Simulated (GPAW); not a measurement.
LiF (P6_3mc), treated twice.

Symmetry: P6_3mc, No. 186, hexagonal system. The conventional cell has a = 3.061 Å, b = 3.061 Å, c = 4.807 Å, α = 90.00°, β = 90.00°, γ = 120.00°. Nearest to Li lie 4 F at 1.85 to 1.86 Å. Nearest to F lie 4 Li at 1.85 to 1.86 Å. Farther neighbours and most contacts between anions are not listed.

```xyz
4
Lattice="3.0609 0.0000 0.0000 -1.5305 2.6509 0.0000 0.0000 0.0000 4.8073" Properties=species:S:1:pos:R:3 pbc="T T T"
Li    0.0000    1.7672    1.8323
Li    1.5305    0.8836    4.2360
F     0.0000    1.7672    4.7777
F     1.5305    0.8836    2.3741
```

The cell and positions are those that the Materials Project relaxed with its own functionals (PBE, PBE+U or r2SCAN), kept fixed. This is not the form that LiF usually takes at ambient conditions.

The first (GPAW, G0W0 on LDA, PAW, 3×3×4 mesh, 116 bands, screening to 120 eV, Godby-Needs plasmon pole) moved the gap on the mesh from 7.56 eV to 11.97 eV.

**Question.** What gap does the second give (GPAW, one-shot PBE0 on LDA, PAW, 3×3×4 mesh, static)?

11.08 eV, that is −0.89 eV from the first. A hybrid holds a fixed share of exchange, and no screening is computed.

The 3×3×4 mesh is coarse for this cell, which bears on the long-range parts of exchange and screening.

Wall times in the study that this comes from, which may hold more runs than are used here (GPAW, LiF, 4 atoms, cutoff 600 eV), all on 4 MPI ranks of Arm Neoverse V1, shared host:

| run | level | k-mesh | bands | screening cutoff | frequencies | wall time |
| --- | --- | --- | --- | --- | --- | --- |
| SCF | LDA | 9×9×6 | – | – | – | 8.8 s |
| states at fixed density | LDA | 3×3×4 | 260 | – | – | 12 s |
| G0W0 | LDA | 3×3×4 | 116 | 120 eV | plasmon pole | 18 s |
| hybrid levels | PBE0 on LDA | 3×3×4 | – | – | – | 3 s |

Each time is that of one step. Some steps read the files of earlier runs, which need not all be listed here.

[Paths, hosts, dates, memory and timing lines, banners, echoed tables and standing remarks are left out of the program output.]

[Logs are printed without paths, hosts, clocks, repeated set-up lines and the standing remarks that a program may print on its own settings, such as how far it seeks lower states.]

[Runs of the session that timed out or met a known fault of the program may be left out.]

[Hosts, paths, dates, database ids (printed as entryN), source tags and the programs' standing remarks are cut or masked in the printed files.]
